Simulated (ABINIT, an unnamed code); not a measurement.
# CaAlSiH (P3m1): G0W0 on several meshes in ABINIT

How does the mesh move the gap of CaAlSiH (P3m1)?

Method: PBEsol and many-body steps on it, plane waves, in ABINIT 10.8.3.

Most raw output is cut from this account.

**1. The structure**

It takes space group P3m1 (No. 156, trigonal). Conventional cell: a = 4.143 Å, b = 4.143 Å, c = 4.698 Å, α = 90.00°, β = 90.00°, γ = 120.00°. Ca has 3 H at 2.42 Å and 3 Si at 3.14 Å nearest. Nearest to Al lie 1 H at 1.75 Å and 3 Si at 2.45 Å. Si has 3 Al at 2.45 Å and 3 Ca at 3.14 Å nearest. Nearest to H lie 1 Al at 1.75 Å and 3 Ca at 2.42 Å. Farther neighbours are not listed.

Coordinates:

```cif
data_structure
_symmetry_space_group_name_H-M 'P 1'
_symmetry_Int_Tables_number 1
_cell_length_a 4.1433
_cell_length_b 4.1433
_cell_length_c 4.6982
_cell_angle_alpha 90.000
_cell_angle_beta 90.000
_cell_angle_gamma 120.000
_cell_volume 69.85
loop_
_atom_site_label
_atom_site_type_symbol
_atom_site_fract_x
_atom_site_fract_y
_atom_site_fract_z
_atom_site_occupancy
Ca1 Ca 0.00000 0.00000 0.99992 1
Al2 Al 0.66667 0.33333 0.45711 1
Si3 Si 0.33333 0.66667 0.56589 1
H4 H 0.66667 0.33333 0.08378 1
```

The cell and positions are those that the Materials Project relaxed with its own functionals (PBE, PBE+U or r2SCAN), kept fixed.

**2. Empty states on the mesh, 3×3×4 mesh, 130 bands**

This step: ABINIT 10.8.3; DFT, PBEsol, plane waves, norm-conserving pseudopotentials.

The sums over transitions need many empty states on a uniform mesh; this step solves for them.

Input file run.abi:

```
acell 3*1.0 Angstrom
rprim 
  4.143280229474 0.000000000031 0.000000000000
  -2.071640114764 3.588185933707 0.000000000000
  0.000000000000 0.000000000000 4.698226000000
ntypat 4
znucl 20 13 14 1
natom 4
typat 1 2 3 4
xred 
  0.000000000000 0.000000000000 0.999921000000
  0.666666666667 0.333333333333 0.457112000000
  0.333333333333 0.666666666667 0.565892000000
  0.666666666667 0.333333333333 0.083775000000
pp_dirpath "pseudos"
pseudos "Ca.upf, Al.upf, Si.upf, H.upf"
ecut 32
ngkpt 3 3 4
nshiftk 1
shiftk 0 0 0
kptopt 1
chksymbreak 0
irdden 1
istwfk *1
nband 130
prtvol 0
optdriver 6
gwr_task "HDIAGO"
paral_kgb 0
occopt 1
indata_prefix "in"
outdata_prefix "out"
tmpdata_prefix "tmp"
```

Started as:

```bash
> OMP_NUM_THREADS=1 mpirun -n 4 abinit run.abi > log
```

Elapsed: 2.5 min, on 4 MPI ranks of Intel Xeon Platinum 8259CL at 2.50GHz (Skylake/Cascade Lake), shared host; peak memory 3.8 GiB; 10 min of CPU time.

Numbers from this step:

```
gap                                                           : 0.5729 eV
k of the valence top                                          : 0, 0, 0.5
k of the conduction bottom                                    : -0.3333, 0, 0.25
least direct gap                                              : 1.365 eV
k points computed                                             : 10
lowest point of the top converged band, above the valence top : 67.2175 eV
```

On this mesh the gap is 0.573 eV.

The density comes from a self-consistent run that is not shown.

**3. Screening, 3×3×4 mesh, 55 bands, screening to 114.3 eV**

The RPA dielectric matrix is built and inverted for each q.

This step: RPA screening on PBEsol, plane waves, norm-conserving pseudopotentials.

run.abi, as its differences from that of step 2:

```diff
@@ -22,10 +22,11 @@
 chksymbreak 0
-irdden 1
 istwfk *1
-nband 130
-prtvol 0
-optdriver 6
-gwr_task "HDIAGO"
-paral_kgb 0
 occopt 1
+irdwfk 1
+optdriver 3
+nband 55
+ecuteps 4.2
+inclvkb 2
+awtr 1
+symchi 1
 indata_prefix "in"
```

The job ended after 17 s (4 MPI ranks; peak memory 0.6 GiB; 67 s of CPU time).

This step gave:

| Quantity | Value |
| --- | --- |
| ε∞ with local fields, on this mesh, along the program's q direction | 21.41 |
| the same without local fields | 24.23 |
| plasma frequency | 18.85 eV |
| plane waves in the screening matrix | 213 |

Local fields lower ε∞ by 12 %. On a Γ-centred mesh this coarse the value itself is usually too large, while a short band sum pulls it down.

**4. 3×3×4**

The self-energy is evaluated for the states that the input lists, and the levels follow from it, in one-shot runs by the linearised quasiparticle equation.

This step: G0W0 on PBEsol, plane waves, norm-conserving pseudopotentials.

run.abi, as its differences from that of step 3:

```diff
@@ -25,8 +25,19 @@
 irdwfk 1
-optdriver 3
+optdriver 4
 nband 55
+gwcalctyp 0
+ecutsigx 32
+symsigma 1
+nkptgw 3
+kptgw 
+  0.0000000000 0.0000000000 0.5000000000
+  -0.3333333333 0.0000000000 0.2500000000
+  0.0000000000 0.0000000000 0.0000000000
+bdgw 
+  7 11
+  8 11
+  8 12
 ecuteps 4.2
-inclvkb 2
-awtr 1
-symchi 1
+irdscr 1
+ppmodel 1
 indata_prefix "in"
```

Wall time 12 s (4 MPI ranks); peak memory 0.63 GiB.

This step gave:

| Item | Value |
| --- | --- |
| G0W0 gap on the points computed | 1.195 eV |
| starting gap on the mesh | 0.5729 eV |
| k of the valence top | 0, 0, 0.5 |
| k of the conduction bottom | -0.3333, 0, 0.25 |
| Z at the valence top | 0.765 |
| Z at the conduction bottom | 0.775 |
| least direct G0W0 gap on the computed points | 2.253 eV |

The gap on the mesh goes from 0.57 eV to 1.20 eV, a correction of +0.62 eV.

**5. Empty states on the mesh, 3×3×2 mesh, 59 bands**

This step: DFT, PBEsol, plane waves, norm-conserving pseudopotentials.

run.abi, as its differences from that of step 4:

```diff
@@ -17,3 +17,3 @@
 ecut 32
-ngkpt 3 3 4
+ngkpt 3 3 2
 nshiftk 1
@@ -22,22 +22,10 @@
 chksymbreak 0
+iscf -2
+irdden 1
 istwfk *1
-occopt 1
-irdwfk 1
-optdriver 4
-nband 55
-gwcalctyp 0
-ecutsigx 32
-symsigma 1
-nkptgw 3
-kptgw 
-  0.0000000000 0.0000000000 0.5000000000
-  -0.3333333333 0.0000000000 0.2500000000
-  0.0000000000 0.0000000000 0.0000000000
-bdgw 
-  7 11
-  8 11
-  8 12
-ecuteps 4.2
-irdscr 1
-ppmodel 1
+nband 59
+nbdbuf 4
+tolwfr 1e-09
+nstep 60
+prtvol 0
 indata_prefix "in"
```

It took 24 s on 4 MPI ranks; peak memory 0.31 GiB; 95 s of CPU time.

This step gave:

* gap: 0.6332 eV
* k of the valence top: 0, 0, 0.5
* k of the conduction bottom: 0.3333, 0, 0
* least direct gap: 1.364 eV
* k points computed: 6
* lowest point of the top converged band, above the valence top: 33.24 eV

On this mesh the gap is 0.633 eV.

**6. Screening, 3×3×2 mesh, 55 bands, screening to 114.3 eV**

This step: RPA screening on PBEsol, plane waves, norm-conserving pseudopotentials.

run.abi, as its differences from that of step 5:

```diff
@@ -22,10 +22,11 @@
 chksymbreak 0
-iscf -2
-irdden 1
 istwfk *1
-nband 59
-nbdbuf 4
-tolwfr 1e-09
-nstep 60
-prtvol 0
+occopt 1
+irdwfk 1
+optdriver 3
+nband 55
+ecuteps 4.2
+inclvkb 2
+awtr 1
+symchi 1
 indata_prefix "in"
```

The job ended after 8.7 s (4 MPI ranks; peak memory 0.47 GiB).

This step gave:

| Quantity | Value |
| --- | --- |
| ε∞ with local fields, on this mesh, along the program's q direction | 23.25 |
| the same without local fields | 26.44 |
| plasma frequency | 18.85 eV |
| plane waves in the screening matrix | 213 |

**7. 3×3×2**

This step: G0W0 on PBEsol, plane waves, norm-conserving pseudopotentials.

run.abi, as its differences from that of step 6:

```diff
@@ -25,8 +25,19 @@
 irdwfk 1
-optdriver 3
+optdriver 4
 nband 55
+gwcalctyp 0
+ecutsigx 32
+symsigma 1
+nkptgw 3
+kptgw 
+  0.0000000000 0.0000000000 0.5000000000
+  0.3333333333 0.0000000000 0.0000000000
+  0.0000000000 0.0000000000 0.0000000000
+bdgw 
+  7 11
+  8 11
+  8 12
 ecuteps 4.2
-inclvkb 2
-awtr 1
-symchi 1
+irdscr 1
+ppmodel 1
 indata_prefix "in"
```

It took 8.6 s on 4 MPI ranks; peak memory 0.49 GiB.

Numbers from this step:

```yaml
g0w0_gap_on_the_points_computed: 1.179 eV
starting_gap_on_the_mesh: 0.6332 eV
k_of_the_valence_top: 0, 0, 0.5
k_of_the_conduction_bottom: 0.3333, 0, 0
z_at_the_valence_top: 0.763
z_at_the_conduction_bottom: 0.773
least_direct_g0w0_gap_on_the_computed_points: 2.245 eV
```

Against G0W0 in ABINIT (3×3×4 mesh, 55 bands, screening to 114.3 eV, Godby-Needs plasmon pole), the gap moves by −0.016 eV.

**8. The runs together**

Times are wall times on 4 MPI ranks of Intel Xeon Platinum 8259CL at 2.50GHz (Skylake/Cascade Lake), shared host, good to a factor of about two. A run's time includes the screening step that it read.

```tsv
run	mesh	bands	screening cutoff (eV)	DFT gap (eV)	gap on the mesh (eV)	direct (eV)	ε∞ used	time
3×3×4	3×3×4	55	114.3	0.573	1.195	2.253	21.41	29 s
3×3×2	3×3×2	55	114.3	0.633	1.179	2.245	23.25	17 s
```

**9. Results**

| Item | Value |
| --- | --- |
| 3×3×4 | 1.195 eV |
| 3×3×2 | 1.179 eV |
| known limits | not at the basis limit; coarse k mesh |

**Reading.** 3×3×2: −0.016 eV against 3×3×4, +0.060 eV of it in the start. Bands and cutoff are finite, so the gap is not at the basis limit. The miss can reach some tenths of an eV and take either sign; the mesh is an error of its own. In the G0W0 runs levels were corrected at 3 k points alone, so a gap called «on the mesh» is the least over those, and an edge elsewhere would be missed. A denser mesh or path gives a starting gap of 0.29 eV: the GW mesh misses a band edge, so its gaps are not the fundamental one. The 3×3×4 mesh is coarse for this cell, which bears on the long-range parts of exchange and screening.

[Paths, hosts, dates, memory and timing lines, banners, echoed tables and standing remarks are left out of the program output.]

[Logs are printed without paths, hosts, clocks, repeated set-up lines and the standing remarks that a program may print on its own settings, such as how far it seeks lower states.]

[Runs of the session that timed out or met a known fault of the program may be left out.]

[Hosts, paths, dates, database ids (printed as entryN), source tags and the programs' standing remarks are cut or masked in the printed files.]

[G0W0 gaps are taken among the corrected bands and points alone; a level outside them can change the order at an edge.]

[Where the unnamed code stands beside ABINIT at settings called matched, ABINIT's density can come from a denser mesh and the files from another edition; pairs whose starting gaps differed by over 0.03 eV were left out, so agreement reads better than it is.]
